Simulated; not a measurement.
# The (211) face of fcc Al (24-atom slab): surface electronic structure, part 2 of 3

Aim: the bands that angle-resolved photoemission would see on the (211) face of fcc Al (24-atom slab), and the vacuum level.

DFT, PBEsol, plane-wave PAW, default files, scalar-relativistic.

So far, work function, upper face (eV): step 2 (relaxation) 4.23.

## Step 3: Layer-resolved bands, DOS and potential

The main run: bands along the zone's path, each state's share in the top and middle regions, the DOS and the planar potential.

Contents of input.yaml:

```yaml
crystal:
  lattice:
    - [2.8635066922, 0.0, 0.0]
    - [-5.7270133844, 7.0141302708, 0.0]
    - [0.0, 0.0, 35.0123331348]
  atoms:
    - { symbol: Al, position: [0.034368173, 0.5171840865, 0.7668430022] }
    - { symbol: Al, position: [0.8845863336, 0.1922931668, 0.7450423888] }
    - { symbol: Al, position: [0.7166040293, 0.8583020146, 0.7259913549] }
    - { symbol: Al, position: [0.546751193, 0.5233755965, 0.6975844916] }
    - { symbol: Al, position: [0.3771637917, 0.1885818959, 0.6752427346] }
    - { symbol: Al, position: [0.210074015, 0.8550370075, 0.6534812298] }
    - { symbol: Al, position: [0.0453790175, 0.5226895087, 0.6286609932] }
    - { symbol: Al, position: [0.875, 0.1875, 0.606242686] }
    - { symbol: Al, position: [0.708333334, 0.854166667, 0.5826332] }
    - { symbol: Al, position: [0.541666666, 0.520833333, 0.559023714] }
    - { symbol: Al, position: [0.375, 0.1875, 0.535414229] }
    - { symbol: Al, position: [0.208333334, 0.854166667, 0.511804743] }
    - { symbol: Al, position: [0.041666666, 0.520833333, 0.488195257] }
    - { symbol: Al, position: [0.875, 0.1875, 0.464585771] }
    - { symbol: Al, position: [0.708333334, 0.854166667, 0.440976286] }
    - { symbol: Al, position: [0.541666666, 0.520833333, 0.4173668] }
    - { symbol: Al, position: [0.375, 0.1875, 0.393757314] }
    - { symbol: Al, position: [0.2046209825, 0.8523104913, 0.3713390068] }
    - { symbol: Al, position: [0.039925985, 0.5199629925, 0.3465187702] }
    - { symbol: Al, position: [0.8728362083, 0.1864181041, 0.3247572654] }
    - { symbol: Al, position: [0.703248807, 0.8516244035, 0.3024155084] }
    - { symbol: Al, position: [0.5333959707, 0.5166979854, 0.2740086451] }
    - { symbol: Al, position: [0.3654136664, 0.1827068332, 0.2549576112] }
    - { symbol: Al, position: [0.215631827, 0.8578159135, 0.2331569978] }
kpoints:
  mp_grid: { grid: [16, 16, 1] }
scf:
  occupations: { method: fermi_dirac, width: 0.05 }
  n_extra_bands: 23
hamiltonian:
  xc: pbesol
  pseudopotentials: { kind: paw }
output:
  forces: true
  write_potential: true
  volumetric_format: []
  efg: { contact_densities: true }
  dos:
    projected:
      site_lists:
        layer_1: [0]
        layer_2: [1]
        layer_3: [2]
        middle: [10, 11, 12, 13]
        other_layers: [3, 4, 5, 6, 7, 8, 9, 14, 15, 16, 17, 18, 19, 20, 21, 22, 23]
    de: 0.05
    e_range: [-30, 12]
    method: { smearing: { sigma: 0.15, scheme: gaussian } }
  eigenstates:
    kpoints:
      - [0.5, 0.0, 0.0]
      - [0.45, 0.0, 0.0]
      - [0.4, 0.0, 0.0]
      - [0.35, 0.0, 0.0]
      - [0.3, 0.0, 0.0]
      - [0.25, 0.0, 0.0]
      # [... 27 more points ...]
      - [0.375, -0.375, 0.0]
      - [0.4375, -0.4375, 0.0]
    e_range: [-8.0, 4.0]
    unfold:
      supercell_matrix: [[1, 0, 0], [0, 1, 0], [0, 0, 1]]
      layers:
        axis: 3
        edges: [0.118911, 0.313586, 0.419569, 0.580431, 0.686412, 0.881087]
```

Launch:

```console
$ dft run input.yaml --threads 4 --pin off --max-ram 10240MiB --backend cpu --events-out ev --progress --plain --runs-dir out
```

Numbers of over 12 decimals in the logs are rounded to 6 here.

What it wrote:

```text
[...]
Crystal: 24 atoms, lattice volume = 703.223 Å³
Basis set: ecut = 420 eV, 13775 PW (Γ), exchange–correlation on 40×128×480 points (8 copies of the dense FFT grid, shifted against one another)
Bands: 59, of which v1, the nominal top of the filled ones, is band 36 counted from 1 (35 counted from 0)
Symmetry: 4 space group operations
[...]
k-points: 81 of 256
[...]
SCF iter   1: F=—  HF=-12586.391919 eV  |F-HF|=—  |Δ(HF+E_count)|=         —  Δρ=1.01e-3  dr2=5.48e-2  ethr=1.77e-3  ⟨swp⟩=9.6  Hψ=28355  notcnv=0  defer=364
[...]
SCF iter   6: F=-12586.394185 eV  HF=-12586.394185 eV  |F-HF|=1.18e-8  |Δ(HF+E_count)|=   1.42e-7  Δρ=9.94e-7  dr2=1.83e-8  ethr=1.39e-10  ⟨swp⟩=39.2  Hψ=51518  notcnv=0
the search or the solves at the SCF's close seem to have found levels that the self-consistency loop had missed (the run counts 2). By its estimate they hold under 1e-12 electrons; where the run keeps them, the occupations were computed again with them
SCF 1 converged in 6 iterations: F = -12586.394185 eV  dr2 = 1.83e-8
[...]
NSCF: frozen V_eff on 35 k-points
SCF converged after 6 iterations
Free energy (F): -12586.394185 eV
[...]
Internal energy: -12586.310163 eV  (E = F + TS)
E sigma→0 (E₀):  -12586.352174 eV
Entropy (-TS):   -0.084022 eV (-3.501 meV/atom)
Fermi energy:    2.615663 eV
[...]
--- Forces (eV/Å), atoms counted from 1 ---
  atom   1  Al     0.00000000    -0.00910877     0.00624272
  atom   2  Al     0.00000000    -0.00821293    -0.00740546
  atom   3  Al     0.00000000     0.02670602     0.00232912
  atom   4  Al     0.00000000    -0.02712901    -0.00328899
  atom   5  Al     0.00000000     0.01466097     0.02775361
  atom   6  Al     0.00000000     0.01108820     0.03632539
  atom   7  Al     0.00000000    -0.01922690     0.03038956
  atom   8  Al     0.00000000    -0.01479102    -0.14015999
  atom   9  Al     0.00000000     0.00243901    -0.05892047
  atom  10  Al     0.00000000     0.00169820    -0.08251915
  atom  11  Al     0.00000000    -0.01884073    -0.00750076
  atom  12  Al     0.00000000     0.00322001     0.00456437
  atom  13  Al     0.00000000    -0.00322001    -0.00456437
  atom  14  Al     0.00000000     0.01884073     0.00750076
  atom  15  Al     0.00000000    -0.00169820     0.08251915
  atom  16  Al     0.00000000    -0.00243901     0.05892047
  atom  17  Al     0.00000000     0.01479102     0.14015999
  atom  18  Al     0.00000000     0.01922690    -0.03038956
  atom  19  Al     0.00000000    -0.01108820    -0.03632539
  atom  20  Al     0.00000000    -0.01466097    -0.02775361
  atom  21  Al     0.00000000     0.02712901     0.00328899
  atom  22  Al     0.00000000    -0.02670602    -0.00232912
  atom  23  Al     0.00000000     0.00821293     0.00740546
  atom  24  Al     0.00000000     0.00910877    -0.00624272
  max |Σ_I F_I| component: 7.81e-18 eV/Å
--- PAW observables at the nuclei: V_zz in 10²¹ V/m², potentials from the cell's mean, atoms counted from 1 ---
  atom   1  Al V_zz =    +1.085971   η = 0.0174   by run symmetry: allowed
            electrostatic potential = -1223.402736 V   contact ρ = 10048.746729 e/Å³
  atom   2  Al V_zz =    +1.392140   η = 0.1997   by run symmetry: allowed
            electrostatic potential = -1223.329418 V   contact ρ = 10046.670847 e/Å³
  atom   3  Al V_zz =    +0.821505   η = 0.2592   by run symmetry: allowed
            electrostatic potential = -1223.265285 V   contact ρ = 10046.598577 e/Å³
  atom   4  Al V_zz =    -0.771221   η = 0.3436   by run symmetry: allowed
            electrostatic potential = -1223.508078 V   contact ρ = 10045.604167 e/Å³
  atom   5  Al V_zz =    -0.402242   η = 0.4987   by run symmetry: allowed
            electrostatic potential = -1223.456302 V   contact ρ = 10045.400701 e/Å³
  atom   6  Al V_zz =    -0.278382   η = 0.1245   by run symmetry: allowed
            electrostatic potential = -1223.372718 V   contact ρ = 10045.531358 e/Å³
  atom   7  Al V_zz =    -0.350809   η = 0.0879   by run symmetry: allowed
            electrostatic potential = -1223.425124 V   contact ρ = 10045.322010 e/Å³
  atom   8  Al V_zz =    -0.255814   η = 0.0008   by run symmetry: allowed
            electrostatic potential = -1223.396061 V   contact ρ = 10045.374071 e/Å³
  atom   9  Al V_zz =    -0.080976   η = 0.9338   by run symmetry: allowed
            electrostatic potential = -1223.376386 V   contact ρ = 10045.423166 e/Å³
  atom  10  Al V_zz =    +0.043710   η = 0.8530   by run symmetry: allowed
            electrostatic potential = -1223.388531 V   contact ρ = 10045.450177 e/Å³
  atom  11  Al V_zz =    +0.051559   η = 0.0884   by run symmetry: allowed
            electrostatic potential = -1223.370231 V   contact ρ = 10045.491919 e/Å³
  atom  12  Al V_zz =    -0.053729   η = 0.2117   by run symmetry: allowed
            electrostatic potential = -1223.366614 V   contact ρ = 10045.382994 e/Å³
  atom  13  Al V_zz =    -0.053729   η = 0.2117   by run symmetry: allowed
            electrostatic potential = -1223.366614 V   contact ρ = 10045.382994 e/Å³
  atom  14  Al V_zz =    +0.051559   η = 0.0884   by run symmetry: allowed
            electrostatic potential = -1223.370231 V   contact ρ = 10045.491919 e/Å³
  atom  15  Al V_zz =    +0.043710   η = 0.8530   by run symmetry: allowed
            electrostatic potential = -1223.388531 V   contact ρ = 10045.450177 e/Å³
  atom  16  Al V_zz =    -0.080976   η = 0.9338   by run symmetry: allowed
            electrostatic potential = -1223.376386 V   contact ρ = 10045.423166 e/Å³
  atom  17  Al V_zz =    -0.255814   η = 0.0008   by run symmetry: allowed
            electrostatic potential = -1223.396061 V   contact ρ = 10045.374071 e/Å³
  atom  18  Al V_zz =    -0.350809   η = 0.0879   by run symmetry: allowed
            electrostatic potential = -1223.425124 V   contact ρ = 10045.322010 e/Å³
  atom  19  Al V_zz =    -0.278382   η = 0.1245   by run symmetry: allowed
            electrostatic potential = -1223.372718 V   contact ρ = 10045.531358 e/Å³
  atom  20  Al V_zz =    -0.402242   η = 0.4987   by run symmetry: allowed
            electrostatic potential = -1223.456302 V   contact ρ = 10045.400701 e/Å³
  atom  21  Al V_zz =    -0.771221   η = 0.3436   by run symmetry: allowed
            electrostatic potential = -1223.508078 V   contact ρ = 10045.604167 e/Å³
  atom  22  Al V_zz =    +0.821505   η = 0.2592   by run symmetry: allowed
            electrostatic potential = -1223.265285 V   contact ρ = 10046.598577 e/Å³
  atom  23  Al V_zz =    +1.392140   η = 0.1997   by run symmetry: allowed
            electrostatic potential = -1223.329418 V   contact ρ = 10046.670847 e/Å³
  atom  24  Al V_zz =    +1.085971   η = 0.0174   by run symmetry: allowed
            electrostatic potential = -1223.402736 V   contact ρ = 10048.746729 e/Å³
--- Band table (eV; the first three rows and the last of 81) ---
  k-point 0: bands = [... 32 lower, 3.1616, 3.1632, 3.3724, 3.3726, 3.6023, 3.7420, 3.7546, 3.9341, ... 19 higher]
  k-point 1: bands = [... 32 lower, 2.6801, 2.8236, 3.1464, 3.5996, 3.6088, 3.8461, 3.9391, 4.0639, ... 19 higher]
  k-point 2: bands = [... 32 lower, 2.3284, 2.5092, 2.8777, 3.1770, 3.6192, 3.7163, 3.9399, 4.5510, ... 19 higher]
  k-point 80: bands = [... 32 lower, 2.1967, 2.1967, 2.4665, 2.4665, 2.8731, 2.8731, 2.9200, 2.9200, ... 19 higher]
```

The job ended after 1.9 min (4 threads of Arm Neoverse V2, shared host; peak memory 3.1 GiB; 7.7 min of CPU time).

The column dr2 measures how far the density is from self-consistency, as an energy; F and HF (Harris–Foulkes) agree once it is small.

Numbers from this step:

```yaml
free_energy: -12586.3942 eV
energy_at_zero_smearing: -12586.3522 eV
smearing_term_ts: 0.08402 eV
fermi_energy: 2.616 eV
zero_of_energy: Fermi level
share_of_occupied_states_in_no_projected_shell: 0.015 of the occupied states in the window
dos_at_the_fermi_level: 10.15 states/eV/cell
work_function_upper_face: 4.231 eV
work_function_lower_face: 4.231 eV
```

A(k,E), total over k along the path and E. Zero: Fermi level.

Ten even steps from '_' (0.4 eV⁻¹) to '@' (11.0 eV⁻¹), each cell a mean:
```
--==++======::==----::--++++++++****++==::..==--====++++**++
==++++==++==------::::::####++++++==++--::::--====--====**##
====++======::--++--::--##**++++++++++==::::--++----++++**##
====++++++--::::==::::==@@****++**++--::::::::==::======**@@
++++++++==--::--::::::::##**++**++====::::::------====++++##
--==++==++----==----::--**++++++====----::--==----==++++++++
++**++**++----::..--::--++++++==--++==::::--::..::--****++++
++====++--::--....::::::--======--==--::::::......::++**==--
++====##====--::::::::::--====--------------::::::::--++++--
++++++**------::..------======--==----====--::......::++====
**++++====--::....::----::++++==--::------::........::++++::
%%**++--++--....::..::--==++++----::::==--....::::::::==++==
@@**++==--::::::..::------==++==::::::++--::::......::--==--
##++==::::::....::..::++====++--::::::--::....::..::::--==++
--==--....--::::::::::======++----::------::::::::::::::====
--==::....::::::..::::--++++----::::::..::::::....::--..--++
----::....::::::::::--::**==::==----::__..::::::::----..::**
::::::....::--::::--::::##--::----::..::::--::::::::::..::##
--::::..::..::::::--::::----------::..__..::::::::--::::::--
--..::......::----::..__..::....::::......::--::--::..::--..
__..::::::....----::....__........::........------::::::::__
__..::::......::::......__....__..::........::--::::::::..__
```
Columns: k along the path (Å⁻¹) from 0 to 4.78 (not evenly spaced); rows upwards: E (eV) from -7.7 to 2.13.

A(k,E), top over k along the path and E. Zero: Fermi level.

Ten even steps from '0' (0.04 eV⁻¹) to '9' (1.85 eV⁻¹), each cell a mean:
```
456554244324565677543245446575
565554344222886565642335455578
555554345433875655543345445678
456653333325967666422333345569
666653333332766645522333345657
456663433333565655433333345655
666754321333455546443321225665
554643322243445444444322134653
655654322333344443433323333553
655533333344445443344332322554
765443222244355432333322223552
865343222224455322343223232455
754323322334445433354322223343
443233212235554322323212223246
342113322233544333333322332235
332112222233642433212221223135
332122222222532343111222232225
322211333321432332122332332234
222221233222122222111223332231
112211233210011122221233322220
012222233211011112211233322210
001222222111001112221122222200
```
Columns: k along the path (Å⁻¹) from 0 to 4.78 (not evenly spaced); rows upwards: E (eV) from -7.7 to 2.13.

A(k,E), middle over k along the path and E. Zero: Fermi level.

Ten even steps from '_' (0.11 eV⁻¹) to '@' (3.27 eV⁻¹), each cell a mean:
```
::==++======..------..::====++++**++====::..--::==--====++==
--==++====--::----....::##**++==++==++--::::::==----====++##
----==--==--::::==::::::****====++++====::::::++--::====++**
--========--..::==....==@@++++++**==--::::..::==::======**@@
========--::::--::::::::##++++++======....::::----======++##
--======--::::==::::::::++++==++====--::::::--::----======++
++++++++==::::::..--::::==++++==--++--::..::::__::--++++++++
++==--++--::::....::::::--======--==--::::::......::++**==--
======##==----....::::::--==------::--::::--........::++==--
====++**----::....::--::----==----::------::........::======
++++++--==--..__....----::==++----::------::__......::++==::
%%**++--==--........::--==++++----::::==::........::::==++==
@@**++----::::....::------==++==::::::++--::........::--==::
%%++==::::::........::========--::::::--::....::..::::--====
--==--....::::::::::::======++::::::::--::::::::::::::::====
::==::....::::....::::--++++----::::::..::::........::..--++
----::....::::..::::--::**==::==----::__..::..::::::--..::**
--::::..__::--::::::::..##--::----::....::--::::::::....::##
--::::......::::::::::::----------....__..::::::::--....::--
--..::......::--::::..__..::....::::......::--::--::..::--..
__..::::......----::....__....__..::........------::::::::__
__..::::......::::......__....__..::........::----::::::..__
```
Columns: k along the path (Å⁻¹) from 0 to 4.78 (not evenly spaced); rows upwards: E (eV) from -7.7 to 2.13.

Peaks of A(k,E) at the labelled points: for each region the eleven nearest the zero at most, each over 6 % of that point's highest, and the highest may be left out; weight and spread sum the levels within three half widths or 0.3 eV, so near peaks share levels. Peaks of the spectral function, the first 40 of 151 rows:

```csv
point,weight on,E (eV),A (1/eV),weight near the peak,rms spread of levels (eV)
"(½,0)",total,-2.22,6.088,8,0.387
"(½,0)",total,-1.76,6.267,8,0.366
"(½,0)",total,-1.48,6.641,6,0.232
"(½,0)",total,-1.24,6.472,10,0.407
"(½,0)",total,-0.78,7.304,6,0.225
"(½,0)",total,-0.04,5.72,6,0.195
"(½,0)",total,0.32,7.499,6,0.195
"(½,0)",total,1,5.467,4,0.154
"(½,0)",total,1.26,5.508,6,0.3
"(½,0)",total,1.7,4.898,6,0.403
"(½,0)",top,-2.22,1.304,1.756,0.387
"(½,0)",top,-1.76,1.307,1.64,0.362
"(½,0)",top,-1.5,1.279,1.167,0.23
"(½,0)",top,-0.76,1.263,1.001,0.225
"(½,0)",top,-0.04,1.142,1.128,0.203
"(½,0)",top,0.32,1.354,1.128,0.203
"(½,0)",top,1,1.2,0.86,0.153
"(½,0)",top,1.26,1.158,1.391,0.311
"(½,0)",top,1.7,1.213,1.445,0.393
"(½,0)",middle,-3.1,3.309,3.941,0.382
"(½,0)",middle,-2.24,1.536,1.966,0.374
"(½,0)",middle,-1.46,1.737,1.492,0.228
"(½,0)",middle,-1.22,1.807,2.789,0.39
"(½,0)",middle,-0.8,2.301,1.853,0.212
"(½,0)",middle,-0.04,1.587,1.599,0.196
"(½,0)",middle,0.3,1.941,1.599,0.196
"(½,0)",middle,1,1.225,0.895,0.154
"(½,0)",middle,1.26,1.267,1.26,0.288
"(½,0)",middle,1.68,0.986,1.215,0.409
Γ,total,-2.96,2.942,3,0.256
Γ,total,-2.64,2.655,3,0.256
Γ,total,-1.92,2.737,3,0.252
Γ,total,-1.66,2.938,3,0.252
Γ,total,-1.38,2.683,3,0.252
Γ,total,-0.12,3.881,3,0.175
Γ,total,0.74,6.866,8,0.27
Γ,total,1.1,6.961,9,0.345
Γ,total,1.66,5.131,6,0.319
Γ,top,-3.2,0.601,0.675,0.266
Γ,top,-2.96,0.61,0.675,0.266
```

The DOS has structure finer than the step of the table below, so its rows give means over 0.5 eV, whole bins alone (the curve runs from -12.9 to 1.93 eV). Peaks (eV: height): total -4.58: 8.35, 0.82: 12.2; Al 3p -4.58: 5.52, 0.82: 7.89; Al 3s -6.28: 2.39, -4.58: 2.76, -3.48: 2.70, -0.07: 3.10, 0.82: 3.56.

Table of DOS by E, zero at the Fermi level; means over each step; values in states/eV/cell:

```csv
E (eV),total,Al 3p,Al 3s
-12.0,0,0,0
-11.5,0.00258,2.8e-4,0.00230
-11.0,0.560,0.125,0.435
-10.5,1.80,0.705,1.09
-10.0,2.57,1.32,1.26
-9.5,3.29,1.89,1.39
-9.0,3.88,2.38,1.49
-8.5,4.35,2.78,1.56
-8.0,4.88,3.17,1.70
-7.5,5.13,3.39,1.73
-7.0,5.84,3.86,1.96
-6.5,6.06,4.03,2.00
-6.0,6.36,4.22,2.11
-5.5,6.84,4.56,2.23
-5.0,7.08,4.70,2.32
-4.5,7.64,5.05,2.52
-4.0,7.98,5.45,2.45
-3.5,8.76,6.05,2.60
-3.0,8.45,6.06,2.27
-2.5,9.29,6.70,2.45
-2.0,9.24,6.62,2.44
-1.5,9.23,6.48,2.52
-1.0,9.31,6.37,2.64
-0.5,10.3,6.88,2.98
0.0,9.96,6.54,2.91
0.5,10.3,6.82,2.89
1.0,11.3,7.26,3.25
1.5,10.6,6.85,2.92
```

[end of part 2 of 3]

[Logs are printed without paths, hosts, clocks, repeated set-up lines and the standing remarks that a program may print on its own settings, such as how far it seeks lower states.]

[Hosts, paths, dates, database ids (printed as entryN), source tags and the programs' standing remarks are cut or masked in the printed files.]

[Maps of the electrostatic potential energy from the program leave out the sawtooth potential of an applied field or a dipole correction, so their vacuum need not be flat; work functions include it.]
